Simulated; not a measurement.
# Bands by layer and vacuum level of the (110) face of fcc Rh (12-atom slab), part 2 of 3

Wanted: the bands by layer, the work function or ionisation potential, and valence spectra of the (110) face of fcc Rh (12-atom slab).

DFT, PBEsol, plane-wave PAW, default files, scalar-relativistic.

So far, work function, upper face (eV): step 2 (relaxing the atoms) 4.65.

## Step 3: Bands by layer

This is the main run. States are solved along the surface zone's path and weighed by where they lie along the normal, since photoemission sees the top layers.

File input.yaml:

```yaml
crystal:
  lattice:
    - [3.7957, 0.0, 0.0]
    - [0.0, 2.6839652093, 0.0]
    - [0.0, 0.0, 27.7618086514]
  atoms:
    - { symbol: Rh, position: [1.0, 0.0, 0.7600231095] }
    - { symbol: Rh, position: [0.5, 0.5, 0.7170823542] }
    - { symbol: Rh, position: [1.0, 0.0, 0.6679853228] }
    - { symbol: Rh, position: [0.5, 0.5, 0.6196106885] }
    - { symbol: Rh, position: [1.0, 0.0, 0.572508745] }
    - { symbol: Rh, position: [0.5, 0.5, 0.524169582] }
    - { symbol: Rh, position: [1.0, 0.0, 0.475830418] }
    - { symbol: Rh, position: [0.5, 0.5, 0.427491255] }
    - { symbol: Rh, position: [1.0, 0.0, 0.3803893115] }
    - { symbol: Rh, position: [0.5, 0.5, 0.3320146772] }
    - { symbol: Rh, position: [1.0, 0.0, 0.2829176458] }
    - { symbol: Rh, position: [0.5, 0.5, 0.2399768905] }
kpoints:
  mp_grid: { grid: [10, 14, 1] }
scf:
  occupations: { method: fermi_dirac, width: 0.05 }
  n_extra_bands: 11
hamiltonian:
  xc: pbesol
  pseudopotentials: { kind: paw }
output:
  forces: true
  write_potential: true
  volumetric_format: []
  efg: { contact_densities: true }
  dos:
    projected: true
    de: 0.05
    e_range: [-30, 12]
    method: { smearing: { sigma: 0.15, scheme: gaussian } }
  eigenstates:
    kpoints:
      - [0.5, 0.0, 0.0]
      - [0.4375, 0.0, 0.0]
      - [0.375, 0.0, 0.0]
      - [0.3125, 0.0, 0.0]
      - [0.25, 0.0, 0.0]
      - [0.1875, 0.0, 0.0]
      # [... 28 more points ...]
      - [0.5, 0.1, 0.0]
      - [0.5, 0.05, 0.0]
    e_range: [-8.0, 4.0]
    unfold:
      supercell_matrix: [[1, 0, 0], [0, 1, 0], [0, 0, 1]]
      layers:
        axis: 3
        edges: [0.095894, 0.307466, 0.43251, 0.56749, 0.692533, 0.904105]
```

The run is started by

```bash
$ dft run input.yaml --threads 4 --pin off --max-ram 12288MiB --backend cpu --events-out ev --progress --plain --runs-dir out
```

Numbers of over 12 decimals in the logs are rounded to 6 here.

What it wrote:

```text
[...]
Rh: output.efg is read without spin–orbit coupling, which moves field gradients at and beside such atoms by some per cent and up to a factor of two; PAW files take it under magnetization.noncollinear and magnetization.spin_orbit
[...]
Crystal: 12 atoms, lattice volume = 282.824 Å³
Basis set: ecut = 420 eV, 5557 PW (Γ), exchange–correlation on 54×36×384 points (8 copies of the dense FFT grid, shifted against one another)
Bands: 113, of which v1, the nominal top of the filled ones, is band 102 counted from 1 (101 counted from 0)
Symmetry: 8 space group operations
[...]
k-points: 48 of 140
[...]
SCF iter   1: F=—  HF=-76061.405255 eV  |F-HF|=—  |Δ(HF+E_count)|=         —  Δρ=1.26e-2  dr2=3.77e0  ethr=1.77e-3  ⟨swp⟩=7.6  Hψ=23582  notcnv=0
[...]
SCF iter   9: F=-76061.337331 eV  HF=-76061.337330 eV  |F-HF|=6.72e-8  |Δ(HF+E_count)|=   2.84e-7  Δρ=2.45e-6  dr2=1.95e-8  ethr=4.90e-11  ⟨swp⟩=12.0  Hψ=43863  notcnv=0
[...]
SCF 1 converged in 9 iterations: F = -76061.337331 eV  dr2 = 1.95e-8
[...]
NSCF: frozen V_eff on 36 k-points
[...]
SCF converged after 9 iterations
Free energy (F): -76061.337331 eV
[...]
Internal energy: -76061.180842 eV  (E = F + TS)
E sigma→0 (E₀):  -76061.259086 eV
Entropy (-TS):   -0.156488 eV (-13.041 meV/atom)
Fermi energy:    11.053181 eV
[...]
--- Forces (eV/Å), atoms counted from 1 ---
  atom   1  Rh     0.00000000    -0.00000000    -0.00735529
  atom   2  Rh    -0.00000000     0.00000000     0.02237177
  atom   3  Rh    -0.00000000    -0.00000000    -0.00869067
  atom   4  Rh    -0.00000000    -0.00000000    -0.02199528
  atom   5  Rh     0.00000000     0.00000000    -0.06902247
  atom   6  Rh     0.00000000     0.00000000     0.13052569
  atom   7  Rh    -0.00000000    -0.00000000    -0.13052569
  atom   8  Rh    -0.00000000    -0.00000000     0.06902247
  atom   9  Rh     0.00000000    -0.00000000     0.02199528
  atom  10  Rh     0.00000000     0.00000000     0.00869067
  atom  11  Rh     0.00000000    -0.00000000    -0.02237177
  atom  12  Rh    -0.00000000     0.00000000     0.00735529
  max |Σ_I F_I| component: 5.20e-18 eV/Å
--- PAW observables at the nuclei: V_zz in 10²¹ V/m², potentials from the cell's mean, atoms counted from 1 ---
  atom   1  Rh V_zz =    +3.164338   η = 0.2210   by run symmetry: allowed
            electrostatic potential = -7017.897687 V   contact ρ = 788675.069605 e/Å³
  atom   2  Rh V_zz =    -1.484739   η = 0.0928   by run symmetry: allowed
            electrostatic potential = -7017.390410 V   contact ρ = 788684.990503 e/Å³
  atom   3  Rh V_zz =    +1.415686   η = 0.9760   by run symmetry: allowed
            electrostatic potential = -7017.395457 V   contact ρ = 788683.411977 e/Å³
  atom   4  Rh V_zz =    -0.729202   η = 0.4008   by run symmetry: allowed
            electrostatic potential = -7017.390444 V   contact ρ = 788683.094200 e/Å³
  atom   5  Rh V_zz =    -0.588000   η = 0.3589   by run symmetry: allowed
            electrostatic potential = -7017.354896 V   contact ρ = 788684.457218 e/Å³
  atom   6  Rh V_zz =    +0.229805   η = 0.6791   by run symmetry: allowed
            electrostatic potential = -7017.379487 V   contact ρ = 788683.329633 e/Å³
  atom   7  Rh V_zz =    +0.229805   η = 0.6791   by run symmetry: allowed
            electrostatic potential = -7017.379487 V   contact ρ = 788683.329633 e/Å³
  atom   8  Rh V_zz =    -0.588000   η = 0.3589   by run symmetry: allowed
            electrostatic potential = -7017.354896 V   contact ρ = 788684.457218 e/Å³
  atom   9  Rh V_zz =    -0.729202   η = 0.4008   by run symmetry: allowed
            electrostatic potential = -7017.390444 V   contact ρ = 788683.094200 e/Å³
  atom  10  Rh V_zz =    +1.415686   η = 0.9760   by run symmetry: allowed
            electrostatic potential = -7017.395457 V   contact ρ = 788683.411977 e/Å³
  atom  11  Rh V_zz =    -1.484739   η = 0.0928   by run symmetry: allowed
            electrostatic potential = -7017.390410 V   contact ρ = 788684.990503 e/Å³
  atom  12  Rh V_zz =    +3.164338   η = 0.2210   by run symmetry: allowed
            electrostatic potential = -7017.897687 V   contact ρ = 788675.069605 e/Å³
--- Band table (eV; the first three rows and the last of 48) ---
  k-point 0: bands = [... 98 lower, 10.1141, 10.3233, 10.3599, 10.4741, 10.7024, 10.8291, 10.9026, 11.1729, ... 7 higher]
  k-point 1: bands = [... 98 lower, 10.2146, 10.3037, 10.4191, 10.4867, 10.5620, 10.7431, 11.0678, 11.1836, ... 7 higher]
  k-point 2: bands = [... 98 lower, 10.3033, 10.3094, 10.3622, 10.5910, 10.6255, 10.7354, 11.0257, 11.0411, ... 7 higher]
  k-point 47: bands = [... 98 lower, 11.5181, 11.5181, 11.5980, 11.5980, 11.6415, 11.6415, 11.7000, 11.7000, ... 7 higher]
```

The job ended after 46 s (4 threads of Arm Neoverse V2, shared host; peak memory 1.7 GiB).

Numbers from this step:

```yaml
free_energy: -76061.3373 eV
energy_at_zero_smearing: -76061.2591 eV
smearing_term_ts: 0.1565 eV
zero_of_energy: Fermi level
share_of_occupied_states_in_no_projected_shell: 0.0116 of the occupied states in the window
dos_at_the_fermi_level: 18.78 states/eV/cell
work_function_upper_face: 4.657 eV
work_function_lower_face: 4.657 eV
```

A(k,E), total over k along the path and E. Zero: Fermi level.

Ten even steps from '_' (0.1 eV⁻¹) to '@' (20.1 eV⁻¹), each cell a mean:
```
%%%%++==----------====::::::==##****++++++==--::--++++%%++--::::------**%%
++**++------------::--==--++##++**++**++++==--::::::::--**====------==##++
----++++==------------==****--====++============::______::++--::::--==----
::::--++++++++====++++++++====++==----==----------::......::==------==--::
==========++******++++**====##======--::::==--::::==++++====::::--++==--==
::::--====::--====++**==--==++==--::::--==::--::--::::::==--**----++++==::
====------==::--====--======::::::::::::::--==++::::::::::----####++----==
==++**++++==++============++::....______..--++==----::--------++##==--++==
++++**%%@@@@##++++======++==--......::::::==++****==------++**----++**++++
%%%%##**++++**##****==----::::::::......--::..::****++****++++++++**##%%%%
**++==----++++==++++====::::..::--------::::::--==********####@@****##****
..::::----::--==----====--::::----==------::::::--==************%%++::....
....::........::--==++========------==--::::--------====++++==++++--::....
--::..........::::::--++------::------::::::..::::------==++**--::--==----
::::::::::::::::::::::--**==--==========--::::--==========--::++==--..::::
..::::::------::::::::--==****++==------++******++--::::....::::++====::..
++==--======--::::::----::--****==========**##++--::::::::::::....--==++++
--==++--------------::......::--==========--....::::::::::..________::----
............................____..::::::..______________________________..
______....____......____..________________________________________________
________....________..____________________________________________________
__________..____..________________________________________________________
```
Columns: k along the path (Å⁻¹) from 0 to 4.00 (not evenly spaced); rows upwards: E (eV) from -7.7 to 0.458.

A(k,E), top over k along the path and E. Zero: Fermi level.

Values in eV⁻¹, 12 rows by 16 columns, each cell a mean:
```
2.57 1.80 1.47 1.31 1.72 1.70 2.30 2.28 2.20 1.47 1.26 1.69 1.85 1.16 1.64 2.60
1.15 1.56 1.52 1.58 1.71 2.15 1.73 1.62 1.75 2.02 1.47 0.40 1.38 1.38 1.43 1.23
1.45 1.70 1.88 2.25 1.91 1.48 1.68 1.23 1.21 1.37 1.20 1.59 1.65 1.40 1.63 1.48
1.61 1.60 1.73 1.16 1.37 1.59 1.08 0.80 0.79 1.12 1.32 1.31 1.16 2.41 2.09 1.62
1.99 2.47 2.55 2.49 1.99 1.62 0.98 0.62 0.66 1.19 1.64 1.34 1.54 1.75 1.68 1.86
1.83 1.25 1.28 1.68 1.67 1.21 1.12 1.18 1.15 0.91 1.28 2.17 2.49 2.41 2.24 2.04
0.66 0.89 0.86 0.99 1.45 1.89 1.78 1.47 1.43 1.45 1.73 1.70 1.67 1.89 1.55 0.58
1.37 1.02 0.90 0.80 0.90 1.25 1.11 1.11 1.02 0.96 0.97 1.12 1.20 1.16 1.11 1.45
0.80 1.03 1.05 0.89 0.95 1.06 1.40 1.41 1.47 1.67 1.29 0.80 0.65 0.57 0.96 0.86
0.88 0.86 0.75 0.81 0.63 0.47 0.63 0.86 0.87 0.56 0.36 0.40 0.25 0.11 0.25 0.73
0.09 0.21 0.32 0.35 0.31 0.19 0.07 0.12 0.13 0.06 0.05 0.05 0.04 0.03 0.04 0.07
0.03 0.05 0.17 0.21 0.18 0.05 0.03 0.03 0.03 0.03 0.02 0.02 0.02 0.02 0.02 0.03
```
Columns: k along the path (Å⁻¹) from 0 to 4.00 (not evenly spaced); rows upwards: E (eV) from -7.7 to 0.458.

A(k,E), middle over k along the path and E. Zero: Fermi level.

Ten even steps from '0' (0.03 eV⁻¹) to '9' (5.41 eV⁻¹), each cell a mean:
```
6643333222211237555443322557332232346
5542222222222354434344201122533222245
3444322222234533343442221000142122333
2234543333445434323432122100013322332
2343356554474364343213222434321233432
2224323434633443322232323222334124432
4323221244224422111223332222133555224
3454533322223421100013552222223473243
5557896433344321112114565322235235545
7765556665422112210022125544433434677
6533345444332111111221233655567855766
1123323432332111122232222366666475211
0121111145533223345311212355543552100
2100111222452332333211123322357323322
2110012222236434433332233344543432122
1122232111124764433356556432111255411
6434442222322466433335862111112224466
3543322222221123444444222222210000333
1121111111110100123210000000000000011
0001000111001000000000000000000000000
0000100000000000000000000000000000000
0000010000110000000000000000000000000
```
Columns: k along the path (Å⁻¹) from 0 to 4.00 (not evenly spaced); rows upwards: E (eV) from -7.7 to 0.458.

Peaks of A(k,E) at the labelled points: for each region the eleven nearest the zero at most, each over 6 % of that point's highest, and the highest may be left out; weight and spread sum the levels within three half widths or 0.3 eV, so near peaks share levels. Peaks of the spectral function, the first 40 of 106 rows:

| point | weight on | E (eV) | A (1/eV) | weight near the peak | rms spread of levels (eV) |
| --- | --- | --- | --- | --- | --- |
| X | total | -2.96 | 17.66 | 10 | 0.124 |
| X | total | -2.62 | 14.88 | 4 | 0.025 |
| X | total | -2.2 | 15.35 | 6 | 0.12 |
| X | total | -1.94 | 10.75 | 8 | 0.181 |
| X | total | -1.78 | 9.898 | 4 | 0.086 |
| X | total | -1.26 | 11.23 | 4 | 0.054 |
| X | total | -0.84 | 8.217 | 2 | 0 |
| X | total | -0.42 | 8.784 | 4 | 0.132 |
| X | total | -0.16 | 10.34 | 8 | 0.214 |
| X | total | 0.1 | 16.38 | 12 | 0.193 |
| X | total | 0.38 | 19.39 | 10 | 0.13 |
| X | top | -3.34 | 2.328 | 1.291 | 0.156 |
| X | top | -3.16 | 1.966 | 1.449 | 0.172 |
| X | top | -2.96 | 2.56 | 0.963 | 0.105 |
| X | top | -2.62 | 2.69 | 0.748 | 0.025 |
| X | top | -2.2 | 2.907 | 1.22 | 0.123 |
| X | top | -1.94 | 2.161 | 1.46 | 0.167 |
| X | top | -1.3 | 2.481 | 0.887 | 0.053 |
| X | top | -0.84 | 1.43 | 0.342 | 0 |
| X | top | -0.42 | 1.596 | 0.518 | 0.112 |
| X | top | 0.14 | 3.048 | 2.037 | 0.125 |
| X | top | 0.36 | 3.942 | 1.955 | 0.119 |
| X | middle | -3.54 | 2.467 | 1.792 | 0.135 |
| X | middle | -3.22 | 6.975 | 2.929 | 0.111 |
| X | middle | -2.62 | 3.956 | 1.129 | 0.025 |
| X | middle | -2.2 | 3.03 | 1.11 | 0.118 |
| X | middle | -1.78 | 2.844 | 1.042 | 0.082 |
| X | middle | -1.22 | 1.884 | 0.568 | 0.049 |
| X | middle | -0.84 | 1.842 | 0.453 | 0 |
| X | middle | -0.42 | 2.153 | 1.217 | 0.128 |
| X | middle | -0.16 | 3.313 | 2.253 | 0.201 |
| X | middle | 0.1 | 4.017 | 2.702 | 0.202 |
| X | middle | 0.46 | 4.225 | 1.804 | 0.09 |
| Γ | total | -2.44 | 11.58 | 5 | 0.15 |
| Γ | total | -1.9 | 11.54 | 5 | 0.117 |
| Γ | total | -1.32 | 12.94 | 7 | 0.15 |
| Γ | total | -1.04 | 16.23 | 7 | 0.13 |
| Γ | total | -0.7 | 10.1 | 4 | 0.13 |
| Γ | total | -0.2 | 8.227 | 3 | 0.083 |
| Γ | total | 0.22 | 7.58 | 4 | 0.138 |

The DOS has structure finer than the step of the table below, so its rows give means over 0.5 eV, whole bins alone (the curve runs from -9.82 to 0.175 eV). Peaks (eV: height): total -5.42: 20.4, -2.83: 26.4, -1.02: 19.0; Rh 4d -5.33: 17.8, -2.83: 24.6, -1.02: 17.9; Rh 5s -5.62: 3.32, -2.73: 1.32; Rh 5p* -2.73: 0.498, -2.02: 0.416, -1.43: 0.383.

* holds the states left over by the projection beside any projected weight of its own. The DOS by E, zero at the Fermi level; means over each step; values in states/eV/cell:

```csv
E (eV),total,Rh 4d,Rh 5s,Rh 5p*
-9.0,0,0,0,0
-8.5,4.7e-4,0,4.7e-4,2.2e-6
-8.0,0.165,4.4e-4,0.163,0.00119
-7.5,0.564,0.00722,0.549,0.00762
-7.0,0.853,0.0353,0.801,0.0169
-6.5,2.02,0.730,1.26,0.0340
-6.0,10.0,7.39,2.54,0.0906
-5.5,19.1,16.0,2.90,0.174
-5.0,17.2,15.5,1.44,0.192
-4.5,14.1,13.1,0.798,0.214
-4.0,17.0,15.9,0.888,0.259
-3.5,16.8,15.5,0.964,0.271
-3.0,22.3,20.8,1.13,0.394
-2.5,20.5,19.0,1.13,0.412
-2.0,16.0,14.8,0.832,0.368
-1.5,17.5,16.3,0.800,0.338
-1.0,17.8,16.8,0.728,0.302
-0.5,15.6,14.7,0.602,0.247
```

This run's widths, added to any smearing of the DOS itself: Gaussian 0.3 eV, Lorentzian 0.05 eV plus 0.05 an eV of depth. Table of intensity by binding energy, zero at the Fermi level; values in % of the maximum within 13 eV:

```
binding energy (eV)  21.2 eV  60 eV  150 eV  1486.7 eV  9251.7 eV
               -1.0     1.23   1.26    1.24       1.22       1.24
               -0.5     2.37   2.45    2.40       2.34       2.34
                0.0     42.2   44.9    43.1       41.5       40.1
                0.5     71.6   75.2    72.8       70.5       68.5
                1.0     80.3   82.6    81.1       79.6       77.8
                1.5     78.2   81.4    79.3       77.4       76.3
                2.0     73.0   76.3    74.3       72.2       72.2
                2.5     88.4   90.0    89.1       88.1       88.6
                3.0     92.9   92.5    92.8       93.0       93.0
                3.5     74.3   75.1    74.7       74.2       75.0
                4.0     72.5   74.1    73.2       72.1       72.6
                4.5     62.9   62.1    62.8       63.2       64.8
                5.0     67.8   65.3    67.5       68.8       74.6
                5.5     63.4   59.5    63.4       65.5       79.5
                6.0     33.6   30.8    34.1       35.6       50.5
                6.5     9.63   8.91    10.4       10.7       20.6
                7.0     3.41   3.27    4.03       4.05       10.7
                7.5     1.88   1.83    2.29       2.28       6.52
                8.0     1.24   1.20    1.40       1.41       3.25
                8.5    0.895  0.866   0.945      0.957       1.56
                9.0    0.686  0.665   0.709      0.719       1.03
                9.5    0.546  0.530   0.560      0.567      0.766
```

Maxima picked by a test of local sharpness, so broad peaks and shoulders can be missing; peaks within 0.45 eV of a curve's cut are left out. Valence peaks, by row:

```
photon energy (eV)  binding energy (eV)  height (% of the maximum within 13 eV)  main shell  its share (%)
              21.2                  5.2                                   69.16       Rh 4d           99.9
              21.2                 3.85                                   73.54       Rh 4d          99.92
              21.2                  2.8                                     100       Rh 4d          99.92
              21.2                  1.1                                   81.41       Rh 4d          99.92
              21.2                 0.35                                   72.78       Rh 4d          99.93
                60                 5.15                                   65.97       Rh 4d          99.65
                60                  3.9                                   75.18       Rh 4d          99.81
                60                 2.75                                     100       Rh 4d          99.83
                60                  1.1                                   83.46       Rh 4d          99.86
                60                  0.3                                   77.28       Rh 4d          99.88
               150                  5.2                                   68.87       Rh 4d          97.39
               150                 3.85                                   74.29       Rh 4d          98.65
               150                 2.75                                     100       Rh 4d          98.76
               150                  1.1                                   82.06       Rh 4d          98.98
               150                 0.35                                   74.27       Rh 4d           99.1
              1487                  5.2                                   70.64       Rh 4d          97.87
              1487                  2.8                                     100       Rh 4d          98.97
              1487                  1.1                                   80.78       Rh 4d          99.15
              1487                 0.35                                   71.58       Rh 4d          99.24
              9252                 5.35                                   81.25       Rh 4d          75.26
              9252                  2.8                                     100       Rh 4d          88.68
              9252                 1.15                                   79.06       Rh 4d          90.56
              9252                 0.35                                   69.28       Rh 4d          91.51
```

The planar mean, electrostatic potential oscillates, so the rows of the table below give means over windows of 1.3 Å about each position, cut where the curve ends. Its maxima inside the range that stand out by 2 % of the span (Å: eV): 7.2: -13.9, 8.5: -10.3, 9.8: -10.8, 11.3: -11.6, 12.6: -10.8, 13.9: -10.7, 15.2: -10.8, 16.5: -11.6, 17.9: -10.8, 19.2: -10.3, 20.5: -13.9. Its minima: 6.8: -15.4, 7.8: -16.0, 9.3: -15.6, 10.6: -15.8, 11.9: -15.8, 13.2: -15.6, 14.6: -15.6, 15.9: -15.8, 17.2: -15.8, 18.5: -15.6, 20.0: -16.0, 21.0: -15.4.

From the Fermi level. The planar mean, electrostatic potential by z; means over each step:

| z (Å) | planar mean, electrostatic potential (eV) |
| --- | --- |
| 0.65 | 4.66 |
| 1.95 | 4.66 |
| 3.25 | 4.65 |
| 4.55 | 4.45 |
| 5.85 | -2.46 |
| 7.15 | -14.7 |
| 8.45 | -13.0 |
| 9.75 | -13.2 |
| 11.05 | -13.6 |
| 12.35 | -13.2 |
| 13.65 | -13.2 |
| 14.95 | -13.2 |
| 16.25 | -13.6 |
| 17.55 | -13.3 |
| 18.85 | -13.0 |
| 20.15 | -14.6 |
| 21.45 | -8.87 |
| 22.75 | 3.92 |
| 24.05 | 4.63 |
| 25.35 | 4.66 |
| 26.65 | 4.66 |

(Part 2 of 3 ends here.)

[Logs are printed without paths, hosts, clocks, repeated set-up lines and the standing remarks that a program may print on its own settings, such as how far it seeks lower states.]

[Hosts, paths, dates, database ids (printed as entryN), source tags and the programs' standing remarks are cut or masked in the printed files.]

[Maps of the electrostatic potential energy from the program leave out the sawtooth potential of an applied field or a dipole correction, so their vacuum need not be flat; work functions include it.]
